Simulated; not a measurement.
# CuCl (Nantokite): the PBE gap against the k mesh of the density

Wanted: the cheapest k mesh of the density that holds the PBE gap of CuCl (Nantokite).

Method: DFT, PBE, plane waves, PAW; PAW set soft_1.

The database entry behind the starting cell differs from later determinations by our own check (0.1 to 0.3 % short, probably kX units), so it need not match the best structure at ambient conditions.

## 1. Set-up

Symmetry: F-43m, No. 216, cubic system. Conventional cell: a = 5.406 Å, b = 5.406 Å, c = 5.406 Å, α = 90.00°, β = 90.00°, γ = 90.00°. Nearest to Cu lie 4 Cl at 2.34 Å. Nearest to Cl lie 4 Cu at 2.34 Å. Farther neighbours and most contacts between anions are not listed.

The cell and positions come from the Crystallography Open Database and are kept as given unless a step says otherwise.

## 2. k mesh of the density: 2×2×2

Input file input.yaml:

```yaml
crystal:
  lattice:
    - [0.0, 2.70285, 2.70285]
    - [2.70285, 0.0, 2.70285]
    - [2.70285, 2.70285, 0.0]
  atoms:
    - { symbol: Cu, position: [0.0, 0.0, 0.0] }
    - { symbol: Cl, position: [0.25, 0.25, 0.25] }
kpoints:
  mp_grid: { grid: [2, 2, 2] }
  band_path:
    path:
      - [0.0, 0.0, 0.0]
      - [-0.5, -0.5, 0.0]
      - [-0.375, -0.375, 0.25]
      - [-0.375, 0.0, 0.375]
      - [0.0, 0.0, 0.5]
      - [-0.5, -0.25, 0.25]
    npoints: 1
hamiltonian:
  xc: pbe
  pseudopotentials: { kind: paw, paw: { folder: soft_1 } }
scf:
  occupations: { method: fixed }
  n_extra_bands: 4
output:
  eigenvalues: true
  write_density: true
  write_potential: true
  elf: true
  volumetric_format: npy
```

Started as:

```bash
$ dft run input.yaml --threads 3 --pin off --max-ram 92160MiB --backend cuda --events-out ev --progress --plain --runs-dir out --devices 1 --max-vram 13GiB
```

Numbers of over 12 decimals in the logs are rounded to 6 here.

The program printed:

```text
scf.n_extra_bands = 4 over 13 filled bands (N_el = 26.0): the run solves 17 bands
GPUs: using 1 of 1 available (devices: 1).
Engine: dft, x86_64-unknown-linux-gnu
Pseudopotentials: kind: paw
Pseudopotential: Cu, paw, valence charge 19, recommended cutoff 420 eV (normal), soft_1/Cu.paw
Pseudopotential: Cl, paw, valence charge 7, recommended cutoff 420 eV (normal), soft_1/Cl.paw
Functional definition: PBE
  parameter kappa = 0.804
  parameter beta = 0.066725
  exchange = pbe_x(kappa = kappa, mu = beta*pi^2/3)
  correlation = pbe_c(beta = beta)
device memory: the entry about to start is reckoned to put 1.3 GiB on a device that reports 40.5 GiB free (of which the cap on the GPU budget leaves the run 13.0 GiB)
GPU FFT provider: cuFFT
GPU libraries: cuBLAS 13.8.2, cuFFT 12.4.0, cuSOLVER 12.3.4
Crystal: 2 atoms, lattice volume = 39.491 Å³
Basis set: ecut = 420 eV, 749 PW (Γ)
Bands: 17, of which v1, the nominal top of the filled ones, is band 13 counted from 1 (12 counted from 0)
Symmetry: 24 space group operations
Space group: F-43m (ITA 216), of the structure as read, at distance tolerance 3.4e-5 Å
k-points: 3 of 8
Non-local potential: Cu, projectors of the file, l = 0: 3, l = 1: 2, l = 2: 3, l = 3: 1
Non-local potential: Cl, projectors of the file, l = 0: 2, l = 1: 2, l = 2: 1
PAW form: soft (Blöchl's): semilocal exchange-correlation on the pseudo side does not see the compensation charge
PAW one-centre angular grid: Cu, 590 points (default); XC on 64 Gauss nodes
PAW one-centre angular grid: Cl, 110 points (default); XC on 64 Gauss nodes
Initial density: superposition of atomic densities (chi_scale 0.1, normalization cell, long waves kept (reshape's long-wave potential 0.00 eV rms))
Initial wavefunctions: pseudopotential atomic-orbital guess
GPU buffer pool allocated for 19683 grid points (all kernels)
GPU transforms: local potential and band sums: pruned to the plane-wave sphere, on 25×25×25
Functional: x = pbe(κ = 0.804, μ = 0.219515), c = pbe(β = 0.066725)
SCF iter   1: F=—  HF=-7705.650485 eV  |F-HF|=—  |Δ(HF+E_count)|=         —  Δρ=9.74e-2  dr2=2.91e0  ethr=3.10e-3  ⟨swp⟩=4.7  Hψ=223  notcnv=0  defer=4
preconditioner: auto → none  [insulator: Δε(μ)=1.816 eV  Ē_g=11.523 eV  n_scr=14 (ndim 8)  ℏωp=25.1 eV  f_vac=0.098  ε∞_Penn≈5.7]
SCF iter   2: F=—  HF=-7706.311624 eV  |F-HF|=—  |Δ(HF+E_count)|=   6.61e-1  Δρ=1.98e-1  dr2=9.29e0  ethr=3.10e-3  ⟨swp⟩=3.7  Hψ=140  notcnv=0  defer=5  recentre
SCF iter   3: F=—  HF=-7705.015685 eV  |F-HF|=—  |Δ(HF+E_count)|=    1.30e0  Δρ=3.35e-2  dr2=3.81e-1  ethr=3.10e-3  ⟨swp⟩=2.7  Hψ=127  notcnv=0  defer=6
SCF iter   4: F=—  HF=-7704.955105 eV  |F-HF|=—  |Δ(HF+E_count)|=   6.06e-2  Δρ=1.49e-2  dr2=3.71e-2  ethr=1.47e-3  ⟨swp⟩=2.3  Hψ=99  notcnv=0  defer=2
SCF iter   5: F=—  HF=-7704.969503 eV  |F-HF|=—  |Δ(HF+E_count)|=   1.44e-2  Δρ=1.32e-2  dr2=4.07e-2  ethr=1.43e-4  ⟨swp⟩=2.3  Hψ=93  notcnv=0  defer=4
SCF iter   6: F=—  HF=-7704.964081 eV  |F-HF|=—  |Δ(HF+E_count)|=   5.42e-3  Δρ=4.90e-3  dr2=6.13e-3  ethr=1.43e-4  ⟨swp⟩=2.3  Hψ=69  notcnv=0  defer=4
SCF iter   7: F=—  HF=-7704.963119 eV  |F-HF|=—  |Δ(HF+E_count)|=   9.62e-4  Δρ=3.94e-4  dr2=3.78e-5  ethr=2.36e-5  ⟨swp⟩=2.0  Hψ=74  notcnv=0  defer=4
SCF iter   8: F=—  HF=-7704.963120 eV  |F-HF|=—  |Δ(HF+E_count)|=   4.20e-7  Δρ=2.38e-5  dr2=1.80e-7  ethr=1.45e-7  ⟨swp⟩=2.3  Hψ=81  notcnv=0
SCF iter   9: F=—  HF=-7704.963120 eV  |F-HF|=—  |Δ(HF+E_count)|=   5.21e-8  Δρ=4.73e-5  dr2=6.10e-7  ethr=3.85e-10  ⟨swp⟩=5.3  Hψ=242  notcnv=0
SCF iter  10: F=-7704.963120 eV  HF=-7704.963120 eV  |F-HF|=5.47e-10  |Δ(HF+E_count)|=   9.72e-8  Δρ=1.19e-6  dr2=4.68e-10  ethr=3.85e-10  ⟨swp⟩=1.0  Hψ=132  notcnv=0
SCF 1 converged in 10 iterations: F = -7704.963120 eV  dr2 = 4.68e-10
[...]
device memory: the entry about to start is reckoned to put 0.7 GiB on a device that reports 40.1 GiB free (of which the cap on the GPU budget leaves the run 13.0 GiB)
NSCF: frozen V_eff on 6 k-points
SCF converged after 10 iterations
Free energy (F): -7704.963120 eV
Harris-Foulkes:  -7704.963120 eV  (|F-HF|=5.47e-10)
Internal energy: -7704.963120 eV  (E = F + TS)
E sigma→0 (E₀):  -7704.963120 eV
Fermi energy:    7.283641 eV
--- Per-component energies (eV) ---
  E_band       = -520.575003
  E_kinetic    = 413.989519
  E_local      = -6313.077512  (includes V_loc(G=0)·N_el)
  E_nonlocal   = 937.813014
  E_hartree    = 2702.971850
  E_xc         = -174.135493
  E_vxc        = -202.538729  (∫ρ·V_xc dr)
  E_paw        = -2484.725787  (= ΣΔE_a)
  E_vpaw       = -762.705267  (= ΣTr[D̂ρ^β])
  E_aug_tail   = 0.001129  (compensation charges beyond the density's cutoff)
  E_ewald      = -2787.799838
  E_smearing   = -0.000000  (= −TS)
  E_closure    = 0.000000  (closes the sum)
  Σ components = -7704.963120   (vs F -7704.963120, Δ=0.00e0)
--- Band table (eV) ---
  k-point 0: bands = [... 9 lower, 5.7024, 7.2836, 7.2836, 7.2836, 7.9155, 14.0062, 14.0062, 14.0062]
  k-point 1: bands = [... 9 lower, 5.7744, 5.8359, 6.6919, 6.6919, 10.2462, 14.2389, 14.4363, 14.4363]
  k-point 2: bands = [... 9 lower, 5.8267, 5.8860, 6.1082, 6.1082, 10.7569, 11.7940, 16.2293, 18.3437]
```

Elapsed: 5.5 s, on 1 × NVIDIA H100 80GB HBM3 (shared by 6 runs) with 3 threads of AMD EPYC 7R13 (Zen 3), shared host; peak memory 0.89 GiB.

Reading the cycles: dr2 is the Hartree energy of the density residual (eV), the measure of convergence; HF is the Harris–Foulkes estimate of the energy, which meets the free energy F at convergence.

Numbers from this step:

* gap: 0.6319 eV
* valence top at: Γ
* conduction bottom at: Γ
* least direct gap: 0.6319 eV

The gap is direct, at Γ.

## 3. k mesh of the density: 4×4×4

input.yaml: that of step 2 with these lines changed.

```diff
@@ -9,3 +9,3 @@
 kpoints:
-  mp_grid: { grid: [2, 2, 2] }
+  mp_grid: { grid: [4, 4, 4] }
   band_path:
@@ -27,5 +27 @@
   eigenvalues: true
-  write_density: true
-  write_potential: true
-  elf: true
-  volumetric_format: npy
```

The program printed:

```text
[...]
GPUs: using 1 of 1 available (devices: 1).
[...]
GPU FFT provider: cuFFT
GPU libraries: cuBLAS 13.8.2, cuFFT 12.4.0, cuSOLVER 12.3.4
Crystal: 2 atoms, lattice volume = 39.491 Å³
Basis set: ecut = 420 eV, 749 PW (Γ)
Bands: 17, of which v1, the nominal top of the filled ones, is band 13 counted from 1 (12 counted from 0)
[... 1 set-up line as in the run before ...]
[...]
E sigma→0 (E₀):  -7705.424478 eV
Fermi energy:    7.305729 eV
[...]
--- Band table (eV; the first three rows and the last of 8) ---
  k-point 0: bands = [... 9 lower, 5.8076, 7.3057, 7.3057, 7.3057, 7.8418, 13.9456, 13.9456, 13.9456]
  k-point 1: bands = [... 9 lower, 5.7994, 6.4631, 7.0485, 7.0485, 9.5018, 13.3109, 14.4479, 14.4479]
  k-point 2: bands = [... 9 lower, 5.8800, 5.9350, 6.7389, 6.7389, 10.1842, 14.1113, 14.3788, 14.3788]
  k-point 7: bands = [... 9 lower, 5.7157, 5.9832, 6.1833, 6.5155, 12.3384, 12.5049, 14.6935, 15.0740]
[key lines of the parts left out:]
SCF converged after 10 iterations
Free energy (F): -7705.424478 eV
```

The job ended after 8.4 s (1 × NVIDIA H100 80GB HBM3 (shared by 6 runs) with 3 threads; peak memory 0.87 GiB).

This step gave:

```yaml
gap: 0.5360 eV
valence_top_at: Γ
conduction_bottom_at: Γ
least_direct_gap: 0.5360 eV
```

The gap is 0.536 eV, −0.096 eV from the run before at this level.

## 4. k mesh of the density: 8×8×8 (the default)

input.yaml, the sections that differ from step 3:

```yaml
kpoints:
  mp_grid: { grid: [8, 8, 8] }
  band_path:
    path:
      - [[0.0, 0.0, 0.0], [-0.5, -0.5, 0.0], [-0.375, -0.375, 0.25]]
      - [[-0.375, 0.0, 0.375], [0.0, 0.0, 0.0], [0.0, 0.0, 0.5], [-0.5, -0.25, 0.25], [-0.5, -0.5, 0.0]]
    npoints: 10
scf:
  occupations: { method: fermi_dirac, width: 0.02 }
  n_extra_bands: 4
output:
  eigenvalues: true
  write_density: true
  write_potential: true
  elf: true
  volumetric_format: npy
# crystal, hamiltonian: as in step 3
```

The program printed:

```text
[...]
GPUs: using 1 of 1 available (devices: 1).
[...]
GPU FFT provider: cuFFT
GPU libraries: cuBLAS 13.8.2, cuFFT 12.4.0, cuSOLVER 12.3.4
Crystal: 2 atoms, lattice volume = 39.491 Å³
Basis set: ecut = 420 eV, 749 PW (Γ)
Bands: 17, of which v1, the nominal top of the filled ones, is band 13 counted from 1 (12 counted from 0)
[... 1 set-up line as in the run before ...]
[...]
E sigma→0 (E₀):  -7705.438248 eV
Fermi energy:    7.576662 eV
[...]
--- Band table (eV; the first three rows and the last of 29) ---
  k-point 0: bands = [... 9 lower, 5.7970, 7.2934, 7.2934, 7.2934, 7.8351, 13.9404, 13.9404, 13.9404]
  k-point 1: bands = [... 9 lower, 5.7880, 6.9217, 7.2202, 7.2202, 8.4989, 13.6083, 14.1394, 14.1394]
  k-point 2: bands = [... 9 lower, 5.7887, 6.4517, 7.0365, 7.0365, 9.4948, 13.3035, 14.4425, 14.4425]
  k-point 28: bands = [... 9 lower, 5.7048, 5.9724, 6.1718, 6.5042, 12.3308, 12.4976, 14.6883, 15.0641]
[key lines of the parts left out:]
SCF converged after 10 iterations
Free energy (F): -7705.438248 eV
```

Run time: 5.5 s. Hardware: 1 × NVIDIA H100 80GB HBM3 (shared by 6 runs) with 3 threads; peak memory 0.9 GiB; 3 s of CPU time.

This step gave:

| Quantity | Value |
| --- | --- |
| gap | 0.5417 eV |
| valence top at | Γ |
| conduction bottom at | Γ |
| least direct gap | 0.5417 eV |

The gap is 0.542 eV, +0.006 eV from the run before at this level.

## 5. k mesh of the density: 10×10×10

input.yaml, the sections that differ from step 4:

```yaml
kpoints:
  mp_grid: { grid: [10, 10, 10] }
  band_path:
    path:
      - [0.0, 0.0, 0.0]
      - [-0.5, -0.5, 0.0]
      - [-0.375, -0.375, 0.25]
      - [-0.375, 0.0, 0.375]
      - [0.0, 0.0, 0.5]
      - [-0.5, -0.25, 0.25]
    npoints: 1
scf:
  occupations: { method: fixed }
  n_extra_bands: 4
output:
  eigenvalues: true
# crystal, hamiltonian: as in step 4
```

The program printed:

```text
[...]
GPUs: using 1 of 1 available (devices: 1).
[...]
GPU FFT provider: cuFFT
GPU libraries: cuBLAS 13.8.2, cuFFT 12.4.0, cuSOLVER 12.3.4
Crystal: 2 atoms, lattice volume = 39.491 Å³
Basis set: ecut = 420 eV, 749 PW (Γ)
Bands: 17, of which v1, the nominal top of the filled ones, is band 13 counted from 1 (12 counted from 0)
[... 1 set-up line as in the run before ...]
[...]
E sigma→0 (E₀):  -7705.438331 eV
Fermi energy:    7.292765 eV
[...]
--- Band table (eV; the first three rows and the last of 47) ---
  k-point 0: bands = [... 9 lower, 5.7963, 7.2928, 7.2928, 7.2928, 7.8349, 13.9402, 13.9402, 13.9402]
  k-point 1: bands = [... 9 lower, 5.7899, 7.0155, 7.2451, 7.2451, 8.3074, 13.7074, 14.0738, 14.0738]
  k-point 2: bands = [... 9 lower, 5.7835, 6.6360, 7.1179, 7.1179, 9.1136, 13.3574, 14.3467, 14.3467]
  k-point 46: bands = [... 9 lower, 5.7155, 5.9715, 6.1723, 6.4833, 12.0705, 12.4045, 15.0596, 15.1747]
[key lines of the parts left out:]
SCF converged after 9 iterations
Free energy (F): -7705.438331 eV
```

Run time: 11 s. Hardware: 1 × NVIDIA H100 80GB HBM3 (shared by 6 runs) with 3 threads; peak memory 0.88 GiB; 3.8 s of CPU time.

This step gave:

```
gap                  : 0.5421 eV
valence top at       : Γ
conduction bottom at : Γ
least direct gap     : 0.5421 eV
```

The gap is 0.542 eV, as in the run before at this level.

## 6. The series

Differences are against the last row; a negative gap means that bands overlap, and a run with a band path holds that path's time. Times are wall times on 1 × NVIDIA H100 80GB HBM3 (shared by 6 runs) with 3 threads of AMD EPYC 7R13 (Zen 3), shared host, good to a factor of about two.

```
k mesh of the density  gap (eV)  direct gap (eV)  gap error (eV)  energy error (meV/atom)  irreducible k   time
                2×2×2     0.632            0.632          +0.090                   +237.6              3  5.5 s
                4×4×4     0.536            0.536          −0.006                     +6.9              8  8.4 s
                8×8×8     0.542            0.542         −0.0004                     +0.0             29  5.5 s
             10×10×10     0.542            0.542          +0.000                     +0.0             47   11 s
```

## 7. Results

| Property | Result |
| --- | --- |
| 2×2×2 | 0.632 eV |
| 4×4×4 | 0.536 eV |
| 8×8×8 | 0.542 eV |
| 10×10×10 | 0.542 eV |

The gap holds to 0.02 eV from 4×4×4 on. At 2×2×2 the gap is off by +0.090 eV and the energy by +238 meV/atom. The gap is read over the mesh and added points near the edges, so meshes differ mainly through the density and, for a hybrid, the exchange operator. The runs have no spin polarisation. For a closed low-spin shell that is the natural state; where a d or f shell is open it is a constraint, and the gap is then not the crystal's own.

[Paths, hosts, dates, memory and timing lines, banners, echoed tables and standing remarks are left out of the program output.]

[Logs are printed without paths, hosts, clocks, repeated set-up lines and the standing remarks that a program may print on its own settings, such as how far it seeks lower states.]

[Runs of the session that timed out or met a known fault of the program may be left out.]

[Cells called generated may have been cut or substituted from an entry of the Crystallography Open Database or the Materials Project.]

[Hosts, paths, dates, database ids (printed as entryN), source tags and the programs' standing remarks are cut or masked in the printed files.]
